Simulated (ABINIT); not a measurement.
BaTiO3 (P4mm), treated twice.

It takes space group P4mm (No. 99, tetragonal). Conventional cell: a = 3.990 Å, b = 3.990 Å, c = 4.023 Å, α = 90.00°, β = 90.00°, γ = 90.00°. Ba has 12 O at 2.80 to 2.87 Å nearest. Ti has 6 O at 1.84 to 2.18 Å nearest. Nearest to O lie 2 Ti at 1.84 to 2.18 Å and 4 Ba at 2.82 Å. Nearest to O lie 2 Ti at 2.00 Å and 4 Ba at 2.80 to 2.87 Å. Farther neighbours and most contacts between anions are not listed.

```
Ba Ti O
1.0
     3.99048    0.00000    0.00000
     0.00000    3.99048    0.00000
     0.00000    0.00000    4.02303
Ba Ti O
1 1 3
Direct
  0.00000 0.00000 0.00000
  0.50000 0.50000 0.52200
  0.50000 0.50000 0.97900
  0.50000 0.00000 0.48800
  0.00000 0.50000 0.48800
```

The cell and positions come from the Crystallography Open Database and are kept as given unless a step says otherwise. Spin-orbit coupling is left out unless a run names it.

The first (ABINIT, G0W0 on PBE, norm-conserving files, 4×4×4 mesh, 79 bands, screening to 106.1 eV, Godby-Needs plasmon pole) moved the gap on the mesh from 1.85 eV to 3.43 eV.

Question: What gap does the second give (ABINIT, evGW on PBE, norm-conserving files, 4×4×4 mesh, 79 bands, screening to 106.1 eV, Godby-Needs plasmon pole, carried to self-consistency)?

4.39 eV, that is +0.96 eV from the first. Updating W too weakens the screening and widens the gap further.

The 4×4×4 mesh is coarse for this cell, which bears on the long-range parts of exchange and screening.

In the updated screening the q = 0 part is built from Kohn-Sham bands under a rigid shift, the other q from the quasiparticle levels.

Wall times in the study that this comes from, which may hold more runs than are used here (ABINIT, PBE, BaTiO3, 5 atoms, cutoff 38 Ha), all on 4 MPI ranks of Arm Neoverse V2, shared host:

| run | k-mesh | bands | screening cutoff | frequencies | runs | wall time |
| --- | --- | --- | --- | --- | --- | --- |
| SCF | 6×6×6 | – | – | – | 1 | 71 s |
| states at fixed density | 4×4×4 | 85 | – | – | 1 | 52 s |
| screening | 4×4×4 | 79 | 3.9 Ha | plasmon pole | 1 | 76 s |
| G0W0 self-energy | 4×4×4 | 79 | 3.9 Ha | plasmon pole | 1 | 9.2 s |
| screening, one cycle | 4×4×4 | 79 | 3.9 Ha | plasmon pole | 8 | 19 to 59 s each |
| evGW self-energy, one cycle | 4×4×4 | 79 | 3.9 Ha | plasmon pole | 4 | 3.8 min each |

Each time is that of one step. Some steps read the files of earlier runs, which need not all be listed here.

[Paths, hosts, dates, memory and timing lines, banners, echoed tables and standing remarks are left out of the program output.]

[Logs are printed without paths, hosts, clocks, repeated set-up lines and the standing remarks that a program may print on its own settings, such as how far it seeks lower states.]

[Runs of the session that timed out or met a known fault of the program may be left out.]

[Hosts, paths, dates, database ids (printed as entryN), source tags and the programs' standing remarks are cut or masked in the printed files.]

[G0W0 gaps are taken among the corrected bands and points alone; a level outside them can change the order at an edge.]

[Where the unnamed code stands beside ABINIT at settings called matched, ABINIT's density can come from a denser mesh and the files from another edition; pairs whose starting gaps differed by over 0.03 eV were left out, so agreement reads better than it is.]
